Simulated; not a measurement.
# V_P in BP (F-43m), charge −1

One charge state (−1) of a vacancy in BP (F-43m), run in a cell of 54 host atoms with 1 P taken out.

Calculated with an electronic-structure code; plane-wave PAW DFT, r2SCAN and HSE06; relaxation and single points of a defect supercell at fixed charge in a uniform background.

Report form: the programs' logs are mostly left out.

In doubt: a hybrid run on one k-point (step 3), which bears on gaps, levels and energies.

## (1) Starting point

The cell holds 53 atoms: 27 B and 26 P. Cell: a = 9.623 Å, b = 9.623 Å, c = 9.623 Å, α = 60.0°, β = 60.0°, γ = 60.0°. It derives from BP (space group F-43m). Nearest the centre at fractional (0.250, 0.583, 0.583): B34 at 1.96 Å, B28 at 1.96 Å, B16 at 1.96 Å, B32 at 1.96 Å, P21 at 3.21 Å, P15 at 3.21 Å, P13 at 3.21 Å, P11 at 3.21 Å. The cell carries charge −1.

Coordinates:

```xyz
53
Lattice="0.0000 6.8046 6.8046 6.8046 0.0000 6.8046 6.8046 6.8046 0.0000" Properties=species:S:1:pos:R:3 pbc="T T T"
B     0.0000    0.0000    0.0000
P     3.4023    3.4023    3.4023
B     2.2682    2.2682    0.0000
P     5.6705    5.6705    3.4023
B     4.5364    4.5364    0.0000
P     7.9386    7.9386    3.4023
B     2.2682    0.0000    2.2682
P     5.6705    3.4023    5.6705
B     4.5364    2.2682    2.2682
B     6.8046    4.5364    2.2682
P    10.2068    7.9386    5.6705
B     4.5364    0.0000    4.5364
P     7.9386    3.4023    7.9386
B     6.8046    2.2682    4.5364
P    10.2068    5.6705    7.9386
B     9.0727    4.5364    4.5364
P    12.4750    7.9386    7.9386
B     0.0000    2.2682    2.2682
P     3.4023    5.6705    5.6705
B     2.2682    4.5364    2.2682
P     5.6705    7.9386    5.6705
B     4.5364    6.8046    2.2682
P     7.9386   10.2068    5.6705
B     2.2682    2.2682    4.5364
P     5.6705    5.6705    7.9386
B     4.5364    4.5364    4.5364
P     7.9386    7.9386    7.9386
B     6.8046    6.8046    4.5364
P    10.2068   10.2068    7.9386
B     4.5364    2.2682    6.8046
P     7.9386    5.6705   10.2068
B     6.8046    4.5364    6.8046
P    10.2068    7.9386   10.2068
B     9.0727    6.8046    6.8046
P    12.4750   10.2068   10.2068
B     0.0000    4.5364    4.5364
P     3.4023    7.9386    7.9386
B     2.2682    6.8046    4.5364
P     5.6705   10.2068    7.9386
B     4.5364    9.0727    4.5364
P     7.9386   12.4750    7.9386
B     2.2682    4.5364    6.8046
P     5.6705    7.9386   10.2068
B     4.5364    6.8046    6.8046
P     7.9386   10.2068   10.2068
B     6.8046    9.0727    6.8046
P    10.2068   12.4750   10.2068
B     4.5364    4.5364    9.0727
P     7.9386    7.9386   12.4750
B     6.8046    6.8046    9.0727
P    10.2068   10.2068   12.4750
B     9.0727    9.0727    9.0727
P    12.4750   12.4750   12.4750
```

Known beforehand: the electronic dielectric constant, 9.31, and the static one, 9.42, computed on the host (DFPT, PBEsol, on the r2SCAN cell), and a cell off the functional's own equilibrium shifts the ionic part.

The cell's shortest repeat is 9.6 Å.

## (2) Geometry, r2SCAN

Random displacements of about 0.05 Å break the site symmetry at the start, so that the relaxation can reach a distorted minimum if there is one. Forces are taken on a 2×2×2 shifted mesh. The cell holds 1 electron more than the neutral one, with a uniform background that keeps it neutral on the whole.

Input file qm1.relax/input.yaml:

```yaml
crystal:
  lattice:
    - [0.0, 2.26818541, 2.26818541]
    - [2.26818541, 0.0, 2.26818541]
    - [2.26818541, 2.26818541, 0.0]
  atoms:
    - { symbol: B, position: [0.0, 0.0, 0.0] }
    - { symbol: P, position: [0.75, 0.75, 0.75] }
  supercell: [3, 3, 3]
  defects: [{ vacancy: 9 }]
total_charge: -1
basis:
  ecutwfc: 500
  xc_grid: 2
hamiltonian:
  xc: r2scan
  pseudopotentials: { kind: paw, paw: { folder: soft_1 } }
kpoints:
  mp_grid: { grid: [2, 2, 2], shift: [0.5, 0.5, 0.5] }
scf:
  occupations: { method: fixed }
  max_iter: 100
output:
  forces: true
  charged_corrections:
    epsilon: 9.31
    static_epsilon: 9.42
    defect_position: [0.25, 0.583333, 0.583333]
relax:
  f_tol: 0.02
  max_steps: 60
  random_displacement: { amplitude: 0.05, seed: 3613 }
checkpoint:
  write: "../qm1.relax.run"
  compress: false
  write_wavefunctions: true
  write_every: 100000
```

Started as:

```
$ dft run input.yaml --threads 4 --pin off --max-ram 14131MiB --backend cpu --events-out ev --progress --plain --runs-dir out
```

Elapsed: 3.1 min, on 4 threads of Arm Neoverse V1, shared host; peak memory 2.9 GiB; 12 min of CPU time.

The steps of the relaxation:

| step | energy less that of the first step (eV) | largest force component (eV/Å) |
| --- | --- | --- |
| 1 | 0.0000 | 2.8046 |
| 2 | -1.3317 | 1.3590 |
| 3 | -1.7627 | 0.1069 |
| 4 | -1.7615 | 0.1375 |
| 5 | -1.7644 | 0.0527 |
| 6 | -1.7641 | 0.0577 |
| 7 | -1.7656 | 0.0051 |

Relaxation steps 4, 6 were tried and not accepted.

The atoms that moved most (Å, from the sites as typed, ahead of the random displacement, the mean shift of all atoms taken out):

| atom | dx | dy | dz | length |
| --- | --- | --- | --- | --- |
| B34 | 0.108 | 0.108 | 0.108 | 0.187 |
| B28 | -0.069 | 0.062 | -0.069 | 0.116 |
| B32 | -0.068 | -0.069 | 0.061 | 0.115 |
| B16 | 0.060 | -0.067 | -0.067 | 0.113 |
| P47 | -0.026 | -0.003 | 0.023 | 0.034 |
| P51 | -0.026 | 0.023 | -0.003 | 0.034 |
| P25 | 0.022 | -0.003 | -0.025 | 0.034 |
| P13 | -0.003 | 0.022 | -0.025 | 0.034 |

The largest force component ends at 0.0051 eV/Å, within the tolerance of 0.02 eV/Å. The energy fell by 1.77 eV, counted from the randomly displaced start.

The atoms nearest to the centre after the run:

| atom | distance (Å) |
| --- | --- |
| B16 | 2.078 |
| B32 | 2.078 |
| B28 | 2.085 |
| B34 | 2.145 |
| P13 | 3.170 |
| P51 | 3.171 |
| P25 | 3.173 |
| P47 | 3.175 |
| P21 | 3.177 |
| P6 | 3.178 |
| P15 | 3.180 |
| P27 | 3.182 |
| P8 | 3.182 |
| P45 | 3.183 |
| P11 | 3.183 |
| P4 | 3.186 |

## (3) Geometry, HSE06

A change of functional changes the forces, most of all where a carrier localises, so the structure is relaxed again under HSE06.

A first try with fixed occupations did not converge (100 cycles in all, 81 s). This run has a Fermi–Dirac width of 0.01 eV.

The sampling is now one point at (¼, ¼, ¼).

Input file qm1.hrelax_smeared/input.yaml:

```yaml
crystal:
  checkpoint: "../qm1.relax.run"
  host: checkpoint
total_charge: -1
basis:
  ecutwfc: 420
  xc_grid: 2
hamiltonian:
  xc: hse06
  pseudopotentials: { kind: paw, paw: { folder: soft_1 } }
kpoints:
  mp_grid: { grid: [1, 1, 1], shift: [0.25, 0.25, 0.25] }
scf:
  occupations: { method: fermi_dirac, width: 0.01 }
  max_iter: 100
output:
  forces: true
  charged_corrections:
    epsilon: 9.31
    static_epsilon: 9.42
    defect_position: [0.25, 0.583333, 0.583333]
relax:
  f_tol: 0.03
  max_steps: 40
  escape_saddle: false
checkpoint:
  write: "../qm1.hrelax_smeared.run"
  compress: false
  write_wavefunctions: true
  write_every: 100000
```

It took 5.2 min on 4 threads; peak memory 1.5 GiB.

Step by step:

| step | energy less that of the first step (eV) | largest force component (eV/Å) |
| --- | --- | --- |
| 1 | 0.0000 | 0.7879 |
| 2 | -0.1873 | 0.3323 |
| 3 | -0.2135 | 0.1115 |
| 4 | -0.2178 | 0.0214 |
| 5 | -0.2178 | 0.0213 |

The atoms that moved most (Å):

| atom | dx | dy | dz | length |
| --- | --- | --- | --- | --- |
| B34 | 0.071 | 0.071 | 0.071 | 0.123 |
| B16 | 0.019 | -0.035 | -0.035 | 0.053 |
| B32 | -0.034 | -0.034 | 0.018 | 0.052 |
| B28 | -0.034 | 0.017 | -0.034 | 0.051 |
| P45 | -0.029 | -0.012 | -0.013 | 0.034 |
| P8 | -0.012 | -0.012 | -0.029 | 0.034 |
| P11 | 0.009 | 0.009 | 0.032 | 0.034 |
| P27 | 0.032 | 0.009 | 0.009 | 0.034 |

The largest force component ends at 0.0213 eV/Å, within the tolerance of 0.03 eV/Å. The energy fell by 0.22 eV.

Neighbours of the ideal centre at the end:

| atom | distance (Å) |
| --- | --- |
| B32 | 2.128 |
| B16 | 2.130 |
| B28 | 2.134 |
| B34 | 2.268 |
| P13 | 3.177 |
| P51 | 3.178 |
| P25 | 3.179 |
| P47 | 3.182 |
| P21 | 3.183 |
| P6 | 3.184 |
| P15 | 3.192 |
| P27 | 3.195 |
| P11 | 3.196 |
| P8 | 3.200 |
| P45 | 3.201 |
| P4 | 3.204 |

## (4) Single point on the relaxed structure

Defect states can disperse in a cell of this size, so the energy is taken again at a 2×2×2 shifted mesh, on the relaxed structure. This run also reports how far each state near the gap is spread.

The sampling is now a 2×2×2 shifted mesh.

Input file qm1.hyb/input.yaml:

```yaml
crystal:
  checkpoint: "../qm1.hrelax_smeared.run"
  host: checkpoint
total_charge: -1
basis:
  ecutwfc: 420
  xc_grid: 2
hamiltonian:
  xc: hse06
  pseudopotentials: { kind: paw, paw: { folder: soft_1 } }
kpoints:
  mp_grid: { grid: [2, 2, 2], shift: [0.5, 0.5, 0.5] }
scf:
  occupations: { method: fermi_dirac, width: 0.01 }
  max_iter: 100
output:
  forces: true
  charged_corrections:
    epsilon: 9.31
    static_epsilon: 9.42
    defect_position: [0.25, 0.583333, 0.583333]
  eigenvalues: true
  eigenstates: { localisation: true }
  populations: true
checkpoint:
  read: "../qm1.hrelax_smeared.run"
  write: "../qm1.hyb.run"
  compress: false
  write_wavefunctions: false
  write_every: 100000
```

Wall time 4.4 min (4 threads); peak memory 6 GiB; 17 min of CPU time.

Under HSE06 at a 2×2×2 shifted mesh the largest force component on this structure is 0.77 eV/Å, so it isn't at rest in these settings.

States next to the filling edge at the first k-point, on the run's own zero (eigenstates.tsv). The participation number counts the atoms that a state is spread over, of 53; bands count from 0.

| spin | band | energy (eV) | occupation | participation | largest share on | share |
| --- | --- | --- | --- | --- | --- | --- |
| both | 100 | 7.089 | 2.00 | 44.5 | B44 | 0.03 |
| both | 101 | 7.244 | 2.00 | 46.1 | B9 | 0.04 |
| both | 102 | 7.793 | 2.00 | 10.7 | B16 | 0.15 |
| both | 103 | 7.902 | 2.00 | 48.3 | B36 | 0.03 |
| both | 104 | 7.902 | 2.00 | 48.3 | B20 | 0.03 |
| both | 105 | 10.183 | 2.00 | 8.8 | B34 | 0.31 |
| both | 106 | 10.768 | 0.00 | 32.6 | B16 | 0.12 |
| both | 107 | 10.768 | 0.00 | 32.6 | B28 | 0.09 |
| both | 108 | 11.000 | 0.00 | 46.0 | B34 | 0.03 |
| both | 109 | 11.083 | 0.00 | 31.0 | B16 | 0.12 |
| both | 110 | 11.083 | 0.00 | 31.0 | B28 | 0.10 |

Under HSE06 at the first k-point of a 2×2×2 shifted mesh, the highest filled state is spread over 9 of 53 atoms, and the lowest empty one, 0.58 eV above it, is spread over 33 of 53 atoms.

Löwdin populations of the atoms near the centre, and their excess over far atoms of the same element, which can also hold differences between inequivalent host sites (the log counts sites from 0):

| atom | distance from the centre (Å) | electrons | excess |
| --- | --- | --- | --- |
| B32 | 2.13 | 3.615 | -0.027 |
| B16 | 2.13 | 3.615 | -0.027 |
| B28 | 2.13 | 3.615 | -0.027 |
| B34 | 2.27 | 3.666 | 0.024 |
| P13 | 3.18 | 4.297 | -0.020 |
| P51 | 3.18 | 4.297 | -0.020 |
| P25 | 3.18 | 4.297 | -0.020 |
| P47 | 3.18 | 4.297 | -0.020 |

## (5) Results

| Quantity | Value |
| --- | --- |
| charge | −1 |
| total moment | none, the run has no spin polarisation |
| energy gained in the first finished relaxation of this state as set up | 1.77 eV, from the randomly displaced start |
| largest displacement from the ideal sites (HSE06) | 0.32 Å, counted against the far atoms |
| atoms nearest to the centre (HSE06) | B 2.13, B 2.13, B 2.13, B 2.27, P 3.18, P 3.18, P 3.18, P 3.18, P 3.18, P 3.18, P 3.19, P 3.19, P 3.20, P 3.20 Å |
| highest filled state at the first k-point | spread over 9 of 53 atoms |
| lowest empty state at the first k-point | 0.58 eV above it, spread over 33 of 53 atoms |

In words: At charge −1 the cell relaxes by 1.77 eV from its start (a figure that depends in part on that start) in its first finished relaxation; after the last one (HSE06) atoms stand up to 0.32 Å from the ideal sites; at the first k-point the highest filled state is spread over 9 of 53 atoms and the lowest empty one lies 0.58 eV above it. The energy fell by 1.766 eV from the randomly displaced start; against the sites as typed, B34 ends farthest off, by 0.19 Å, once the mean shift is taken out. Under HSE06, from the first step to the last the energy fell by 0.218 eV, and the largest move was 0.12 Å (B34). Fixed occupations did not converge here, and a width of 0.01 eV did. Filled and empty levels lie under 1 eV apart, and no spin-polarised run was made, so a triplet could lie lower. Keep in mind: force components of up to 0.77 eV/Å remain in a run at the final settings.

[Logs are printed without paths, hosts, clocks, repeated set-up lines and the standing remarks that a program may print on its own settings, such as how far it seeks lower states.]

[Hosts, paths, dates, database ids (printed as entryN), source tags and the programs' standing remarks are cut or masked in the printed files.]

[A defect's name tells the site on which it was built; relaxed atoms can leave that site.]

[For some hosts the program warned that the k-mesh of the response run may be too coarse for force constants and the static dielectric constant; such warnings are not shown here.]
